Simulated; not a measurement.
# Charge state +3 of H_N in Al3GaN4 (Pm), part 2 of 2

Wanted: the geometry of H_N at charge +3 in Al3GaN4 (Pm), and the states that it brings. We take a cell of 96 host atoms with 1 N taken out and 1 H put in.

Plane-wave PAW DFT, PBEsol; relaxation and single points of a defect supercell at fixed charge in a uniform background.

So far: Starting point; Relaxing the atoms, PBEsol.

### Step 3. Single point

Level of this step: plane-wave PAW DFT, PBEsol; single point of a charged defect supercell on the structure relaxed with PBEsol.

The relaxed structure is kept and the sampling changed to a 2×2×2 shifted mesh. This run also reports how far each state near the gap is spread, and the spin density at the nuclei.

The sampling is now a 2×2×2 shifted mesh.

qp3_M1.point/input.yaml

```yaml
crystal:
  checkpoint: "../qp3_M1.relax.run"
  host: checkpoint
total_charge: 3
basis:
  ecutwfc: 420
  xc_grid: 2
hamiltonian:
  xc: pbesol
kpoints:
  mp_grid: { grid: [2, 2, 2], shift: [0.5, 0.5, 0.5] }
magnetization:
  spin_polarized: true
  initial_magnetization: 1
  spin_locking: { lock_magnetization: hard }
scf:
  occupations: { method: fermi_dirac, width: 0.01 }
  max_iter: 80
output:
  forces: true
  eigenvalues: true
  charged_corrections:
    epsilon: [4.99, 4.79, 4.8]
    static_epsilon: [9.98, 8.63, 8.67]
    defect_position: [0.561228, 0.5, 0.583578]
  eigenstates: { localisation: true }
  populations: true
  efg: {}
  band_densities: [{ bands: [v1, v1] }, { bands: [c1, c1] }]
  write_density: true
  write_potential: true
  volumetric_format: npy
checkpoint:
  read: "../qp3_M1.relax.run"
  write: "../qp3_M1.point.run"
  compress: false
  write_wavefunctions: false
  write_every: 100000
```

Command:

```
dft run input.yaml --threads 8 --pin off --max-ram 14131MiB --backend cpu --events-out ev --progress --plain --runs-dir out
```

Numbers of over 12 decimals in the logs are rounded to 6 here.

What it wrote:

```text
[...]
crystal.checkpoint: the structure is that of <dir>, a `relax` run, at its step 10: its result, under pbesol at a charge of 3 e; 96 atoms read, 0 with a starting moment; crystal.structure_sha256 for this input is
[...]
Crystal: 96 atoms, lattice volume = 1026.364 Å³
Basis set: ecut = 420 eV, 20007 PW (Γ), exchange–correlation on 144×128×150 points (8 copies of the dense FFT grid, shifted against one another)
Bands: 345, of which v1, the nominal top of the filled ones, is band 249 counted from 1 (248 counted from 0)
Symmetry: 1 space group operations
[...]
k-points: 4 of 8 (time reversal used)
[...]
Stability of the state it starts from, as read at its close in the collinear treatment: not read negative (Ritz values of 1 − χ₀K, real part plus size of imaginary part, from 1.1 to 1.2, by its mixing steps under no symmetry); [...]
Starting moments: Σ|m| = 1 μB on 96 of 96 sites; this step starts from the density that it was given
[...]
iter 1 solved again at ethr=2.51e-6 eV; its pass at ethr=3.10e-3 eV (dr2=1.25e-2 eV) is discarded
[...]
SCF iter   9: F=-81747.552779 eV  HF=-81747.552779 eV  |F-HF|=1.89e-9  |Δ(HF+E_count)|=   6.66e-9  Δρ=2.80e-7 (↑2.32e-7 ↓2.80e-7)  dr2=2.87e-9  dr2_m=1.40e-10  M=1.000 μB ∫|m|=1.086 μB  ethr=1.88e-12  ⟨swp⟩=5.1  Hψ=10850  notcnv=0
SCF 1 converged in 9 iterations: F = -81747.552779 eV  dr2 = 2.87e-9
[...]
SCF converged after 9 iterations
[...]
Magnetization: 1.0000 μB (249.0000 up, 248.0000 down)
Absolute magnetization: 1.0888 μB (∫|ρ↑−ρ↓|, with the PAW one-centre terms)
[...]
Per-site moments (μB) at R_I (Å): [(0.000566579, 0.777850), (0.000311453, 0.779758), (0.000359264, 0.781649), [... 93 left out ...]
Free energy (F): -81747.552779 eV
[...]
Internal energy: -81747.546371 eV  (E = F + TS)
E sigma→0 (E₀):  -81747.549575 eV
Entropy (-TS):   -0.006407 eV (-0.067 meV/atom)
Fermi energy:    7.461904 (↑ 9.354163, ↓ 7.456302) eV
[...]
--- Forces (eV/Å), atoms counted from 1 ---
  atom   1  Al    -0.00726399    -0.06965354     0.05672891
  atom   2  Al     0.00531066     0.00120813    -0.01279707
  [... 20 atoms left out ...]
  atom  23  N     -0.01383848     0.02616200    -0.00645267
  [... 8 atoms left out ...]
  atom  32  N     -0.01070591     0.00267184    -0.01296878
  [... 15 atoms left out ...]
  atom  48  N     -0.01803302     0.02651088    -0.01294564
  [... 17 atoms left out ...]
  atom  66  Al    -0.00724772    -0.01099282    -0.01194773
  [... 4 atoms left out ...]
  atom  71  N      0.01395846     0.01830144     0.00622546
  [... 1 atom left out ...]
  atom  73  Al     0.00846835    -0.00023916    -0.00621652
  [... 1 atom left out ...]
  atom  75  Al     0.00203925     0.00107936     0.01369902
  [... 2 atoms left out ...]
  atom  78  H      0.01088677     0.00079108     0.01680351
  [... 12 atoms left out ...]
  atom  91  Al     0.00616801     0.00274902     0.01845268
  [... 4 atoms left out ...]
  atom  96  N     -0.00946430     0.02200494    -0.01237407
  max |Σ_I F_I| component: 1.64e-4 eV/Å
--- PAW observables at the nuclei: V_zz in 10²¹ V/m², potentials from the cell's mean, atoms counted from 1 ---
  [... 44 lines on atoms farther from the defect left out ...]
  atom  23  N  V_zz =    -1.915228   η = 0.3221   by run symmetry: allowed
            electrostatic potential = -516.122041 V   contact ρ = 1403.450942 e/Å³   contact ρ_s (e/Å³): all electrons +0.007347, valence +0.036562
  [... 16 lines on atoms farther from the defect left out ...]
  atom  32  N  V_zz =    +1.671262   η = 0.2071   by run symmetry: allowed
[...]
atom  48  N  V_zz =    +1.665711   η = 0.2313   by run symmetry: allowed
[...]
atom  66  Al V_zz =    +7.531781   η = 0.1086   by run symmetry: allowed
[...]
atom  71  N  V_zz =    -1.211966   η = 0.9131   by run symmetry: allowed
[...]
atom  73  Al V_zz =    +8.934583   η = 0.0250   by run symmetry: allowed
[...]
atom  75  Al V_zz =    +7.378537   η = 0.0860   by run symmetry: allowed
[...]
atom  78  H  V_zz =    -0.177341   η = 0.0762   by run symmetry: allowed
[...]
atom  91  Al V_zz =    +7.370483   η = 0.0859   by run symmetry: allowed
[...]
atom  96  N  V_zz =    +1.341074   η = 0.6058   by run symmetry: allowed
[...]
F Makov-Payne    = n/a  (the rows are of the electrons' constant alone; dft place-levels tells what screens the charge)
[...]
--- Band table (eV; the first three rows and the last of 8) ---
[...]
[... further k-points left out ...]
--- Löwdin populations: 96 sites ---
  site symbol       q [e]    m [muB]
     0     Al      1.8947    -0.0034
     1     Al      1.8874    -0.0022
  [... 20 atoms left out ...]
    22      N      5.8504     0.0290
  [... 8 atoms left out ...]
    31      N      5.9172     0.0136
  [... 15 atoms left out ...]
    47      N      5.9168     0.0142
  [... 17 atoms left out ...]
    65     Al      1.9115    -0.0010
  [... 4 atoms left out ...]
    70      N      5.8536     0.0212
  [... 1 atom left out ...]
    72     Al      1.8888    -0.0011
  [... 1 atom left out ...]
    74     Al      1.9218    -0.0002
  [... 2 atoms left out ...]
    77      H      1.1822    -0.0000
  [... 12 atoms left out ...]
    90     Al      1.9220    -0.0003
  [... 4 atoms left out ...]
    95      N      5.9229     0.0100
  spilling = 0.005344 (of n_electrons = 497.000000)
--- Band densities, each state counted as filled ---
  window                                       electrons  max residual (eV)  cut levels
  bands: [v1, v1]                    1.000000 + 1.000000             4.8e-8           0
  bands: [c1, c1]                    1.000000 + 1.000000             3.0e-5           0
```

It took 3.8 min on 8 threads of Arm Neoverse V1, shared host; peak memory 11 GiB.

The column dr2 measures how far the density is from self-consistency, as an energy; F and HF (Harris–Foulkes) agree once it is small.

Under PBEsol at a 2×2×2 shifted mesh the largest force component on this structure is 0.08 eV/Å.

From eigenstates.tsv, first k-point; energies on the run's zero. The participation number counts the atoms that a state is spread over, of 96; bands count from 0.

```tsv
spin	band	energy (eV)	occupation	participation	largest share on	share
down	242	7.124	1.00	52.3	N31	0.04
down	243	7.205	1.00	46.4	N47	0.04
down	244	7.234	1.00	45.0	N15	0.05
down	245	7.267	1.00	44.7	N95	0.05
down	246	7.276	1.00	49.6	N31	0.04
down	247	7.442	0.80	52.6	N8	0.04
down	248	7.482	0.07	49.8	N47	0.03
down	249	11.272	0.00	11.6	H78	0.22
down	250	11.314	0.00	10.5	H78	0.23
down	251	11.411	0.00	11.6	H78	0.22
down	252	12.034	0.00	77.6	H78	0.03
up	243	7.176	1.00	47.0	N47	0.04
up	244	7.196	1.00	46.8	N15	0.04
up	245	7.229	1.00	40.5	N95	0.05
up	246	7.247	1.00	51.1	N39	0.04
up	247	7.411	1.00	52.9	N8	0.03
up	248	7.442	1.00	50.6	N8	0.03
up	249	11.268	0.00	11.8	H78	0.22
up	250	11.310	0.00	10.5	H78	0.23
up	251	11.407	0.00	11.6	H78	0.22
up	252	12.021	0.00	77.2	H78	0.03
up	253	12.390	0.00	85.0	Al91	0.02
```

Valence electrons by atom (Löwdin), nearest atoms first, with the excess over far atoms of the same element, which can also hold differences between inequivalent host sites (the log counts sites from 0):

```tsv
atom	distance from the centre (Å)	electrons	excess
H78	0.09	1.182	-
Al91	2.10	1.922	0.028
Al66	2.10	1.912	0.018
Al75	2.11	1.922	0.028
Al73	2.27	1.889	-0.005
N23	3.07	5.850	-0.072
N48	3.09	5.917	-0.006
N32	3.10	5.917	-0.005
```

The atoms' spheres hold 0.80 of the 1 μB, none over 0.04 μB.

Contact couplings A = (2/3) μ0 ge μB gN μN ρs / (2S h), for each element's most abundant magnetic isotope:

```tsv
atom	isotope	distance from the centre (Å)	contact spin density (e/Å³)	A (MHz)
Ga4	69Ga	6.27	-0.157	-25.0
Ga12	69Ga	6.27	-0.147	-23.5
Ga44	69Ga	4.46	-0.136	-21.6
Ga20	69Ga	4.46	-0.134	-21.4
Ga28	69Ga	4.46	-0.134	-21.3
Ga36	69Ga	4.46	-0.132	-21.1
Ga52	69Ga	5.75	-0.129	-20.6
Ga60	69Ga	5.74	-0.121	-19.3
Ga92	69Ga	3.68	-0.104	-16.6
Ga68	69Ga	3.68	-0.104	-16.5
```

Spin density in the ac plane at fractional y = 0.500, through the centre, with atoms of Al and N and H within 0.45 Å of it.

Ten even steps from '0' (-0.03 × 1e-2 e/Å³) to '9' (2.15 × 1e-2 e/Å³), each cell a mean:
```
0000000144100000000001431000
0000000399300000000002873000
0000000277200000000002562000
0000000011000000000000110000
0000000000000000000000000000
0000000000000000000000000000
0000000000000000000000000000
0000000000000000000000000000
0110000000000000000000000000
0110000000000000000000000000
0210000000000000000000000000
0000000000000000000000000000
0000000023100000000000110000
0000000166100000000001441000
0000000144100000000001331000
0000000000000000000000000000
0000000000000000000000000000
0000000000000000000000000000
0000000000000000000000000000
0000000000000000000000000000
1221000000000011100000000000
3663100000000034431000000000
2442000000000012320000000000
0110000010000000000000000000
```
Columns run along a (10.1 Å), rows up along c (10.8 Å). Atoms in or near the plane, at fractional coordinates: Al at (0.25, 0.08), Al at (0.00, 0.41), N at (0.06, 0.08), N at (0.31, 0.42), Al at (0.25, 0.58), Al at (0.00, 0.92), N at (0.06, 0.58), N at (0.31, 0.92), Al at (0.75, 0.08), Al at (0.49, 0.40), N at (0.56, 0.08), N at (0.81, 0.42), Al at (0.79, 0.58), Al at (0.50, 0.92) and more.

Valence density in the ac plane at fractional y = 0.500, through the centre, with atoms of Al and N and H within 0.45 Å of it. It is the smooth field of the valence electrons, not physical close to the nuclei.

Ten even steps from '_' (0.0 e/Å³) to '@' (3.4 e/Å³), each cell a mean:
```
____________..--++++--..________________..::++++::..____
____________..++@@@@**::________________..==@@@@++::____
____________..--####==..________________..--####==..____
______________........____________________..::....______
________________________________________________________
________________________________________________________
________________________________________________________
__..____________________________________________________
::====::______________________..______________________..
**@@@@==..__________________..--::____________________..
==%%##--..__________________..::..____________________..
..::::..______......______________________......________
____________..--++++::..__________________::++++::..____
____________..++@@@@++::________________..++@@@@++::____
____________..--####==..________________..--####==..____
______________........____________________..::::..______
________________________________________________________
________________________________________________________
________________________________________________________
__..__________________________..________________________
::====::..__________________::====::..__________________
++@@@@++::________________..++@@@@++::________________..
==%%##==..________________..==%%%%==..________________..
..::::..______......________..::::..______......________
```
Columns run along a (10.1 Å), rows up along c (10.8 Å). Atoms in or near the plane, at fractional coordinates: Al at (0.25, 0.08), Al at (0.00, 0.41), N at (0.06, 0.08), N at (0.31, 0.42), Al at (0.25, 0.58), Al at (0.00, 0.92), N at (0.06, 0.58), N at (0.31, 0.92), Al at (0.75, 0.08), Al at (0.49, 0.40), N at (0.56, 0.08), N at (0.81, 0.42), Al at (0.79, 0.58), Al at (0.50, 0.92) and more.

Electrostatic potential energy in the ac plane at fractional y = 0.500, through the centre, with atoms of Al and N and H within 0.45 Å of it. With pseudopotentials it is smooth inside the atoms' cores, unlike the true potential.

Ten even steps from '_' (-40 eV) to '@' (12 eV), each cell a mean:
```
****##@@@@@@@@##====##%%##******##@@@@@@@@##====##%%##**
%%****%%@@@@@@==____--##**##%%****%%@@@@@@==____==##**##
##**##%%@@@@@@**....**%%**####**##@@@@@@@@**....**%%**##
**##%%@@@@@@@@@@%%%%@@@@%%****##%%@@@@@@@@@@%%%%@@@@%%**
@@@@@@@@@@@@@@@@@@@@@@@@@@@@@@@@@@@@@@@@@@@@@@@@@@@@@@@@
@@@@@@@@@@@@@@@@@@@@@@@@@@@@@@@@@@@@@@@@@@@@@@@@@@@@@@@@
@@@@@@@@@@@@@@@@@@@@@@@@@@@@@@@@@@@@@@@@@@@@@@@@@@@@@@@@
@@@@@@@@@@%%%%%%%%@@@@@@@@@@@@@@@@@@@@@@%%%%%%%%@@@@@@@@
##==++%%%%********%%@@@@@@@@@@%%@@@@@@%%********##@@@@@@
::____++##**##%%****%%@@@@@@##::==@@@@##++##%%****%%@@@@
==..::**%%**####**##@@@@@@@@%%++##@@@@%%****##****%%@@@@
####%%@@@@##****##%%@@@@@@%%%%%%@@@@@@@@%%##**##%%@@@@%%
****##@@@@@@@@##====##%%##****##%%@@@@@@@@##====##%%##**
%%****%%@@@@@@==____--##**####**##@@@@@@@@==____==##**##
##****%%@@@@@@**::::**##**##%%**##@@@@@@@@**....**%%**##
**##%%@@@@@@@@@@%%%%@@%%********%%@@@@@@@@@@%%%%@@@@%%**
%%@@@@@@@@@@@@@@@@@@@@@@%%%%%%%%@@@@@@@@@@@@@@@@@@@@@@@@
@@@@@@@@@@@@@@@@@@@@@@@@@@@@@@@@@@@@@@@@@@@@@@@@@@@@@@@@
@@@@@@@@@@@@@@@@@@@@@@@@@@@@@@@@@@@@@@@@@@@@@@@@@@@@@@@@
@@@@@@@@@@%%%%%%%%@@@@@@@@@@@@@@@@@@@@%%%%%%%%@@@@@@@@@@
%%++++%%%%##******##@@@@@@@@%%++++%%%%##******##@@@@@@@@
==____==##**##%%****%%@@@@@@==____==##**##%%****%%@@@@@@
++....++%%**####**##@@@@@@@@++....**%%**####**##@@@@@@@@
####%%@@@@%%##**##%%@@@@@@%%######@@@@%%##**##%%@@@@@@%%
```
Columns run along a (10.1 Å; values clipped at the 3rd and 97th percentile), rows up along c (10.8 Å). Atoms in or near the plane, at fractional coordinates: Al at (0.25, 0.08), Al at (0.00, 0.41), N at (0.06, 0.08), N at (0.31, 0.42), Al at (0.25, 0.58), Al at (0.00, 0.92), N at (0.06, 0.58), N at (0.31, 0.92), Al at (0.75, 0.08), Al at (0.49, 0.40), N at (0.56, 0.08), N at (0.81, 0.42), Al at (0.79, 0.58), Al at (0.50, 0.92) and more.

From the caveats of place-levels on the PBEsol run of this state at a 2×2×2 shifted mesh, each cut to its opening words:

- charge +3 (1 μB): it parts from the run at its places by a charge that spreads by about 2.7 Å along one vector (1.6 Å or more is wide), by its potential at epsilon [4.99, 4.79, [...]
- charge +3 (1 μB): a band-filling correction moves a carrier to the host's band edge, which changes its energy by -0.883 eV
- charge +3 (1 μB): its displacements don't fall off away from the defect: farther atoms stand 0.013 Å off the host's places

### Step 4. Outcome

* charge: +3
* total moment: 1.00 μB, locked in the input
* energy gained in the first finished relaxation of this state as set up: 3.85 eV, from the randomly displaced start
* largest displacement from the ideal sites: 0.37 Å
* neighbours of H78: Al 2.07, Al 2.07, Al 2.08, Al 2.36, N 3.00, N 3.02, N 3.02 Å
* move of H78 off its site: 0.09 Å
* states at the filling edge: filled in part

In words: At charge +3 the cell relaxes by 3.85 eV from its start (a figure that depends in part on that start) in its first finished relaxation; after the last one (PBEsol) atoms stand up to 0.37 Å from the ideal sites. place-levels (PBEsol) holds charge +3 at 1 μB, and puts (+3/+2) at 0.00 eV (with band filling) above the valence top, with a gap of 3.48 eV. The energy fell by 3.848 eV from the randomly displaced start; against the sites as typed, Al73 ends farthest off, by 0.37 Å, once the mean shift is taken out. Against a neutral run at the same places, place-levels reads the difference in charge as wide (2.67 Å where it is widest against the cell, wide from 1.63 Å); the carrier so read can be that of either run. Under PBEsol at a 2×2×2 shifted mesh, some levels at the filling edge are filled in part, under a smearing of 0.01 eV. Under PBEsol at a 2×2×2 shifted mesh, the place-levels run that reads this state adds a band-filling term of -0.88 eV, which it does where it finds carriers beyond a band edge of the host. Under PBEsol the spin or a carrier reads as spread out; as far as it is, those hyperfine couplings shrink as the cell grows and aren't those of a centre alone. What this leaves open: PBEsol makes the gap too small and tends to spread out bound carriers.

[Logs are printed without paths, hosts, clocks, repeated set-up lines and the standing remarks that a program may print on its own settings, such as how far it seeks lower states.]

[Hosts, paths, dates, database ids (printed as entryN), source tags and the programs' standing remarks are cut or masked in the printed files.]

[A defect's name tells the site on which it was built; relaxed atoms can leave that site.]

[For some hosts the program warned that the k-mesh of the response run may be too coarse for force constants and the static dielectric constant; such warnings are not shown here.]
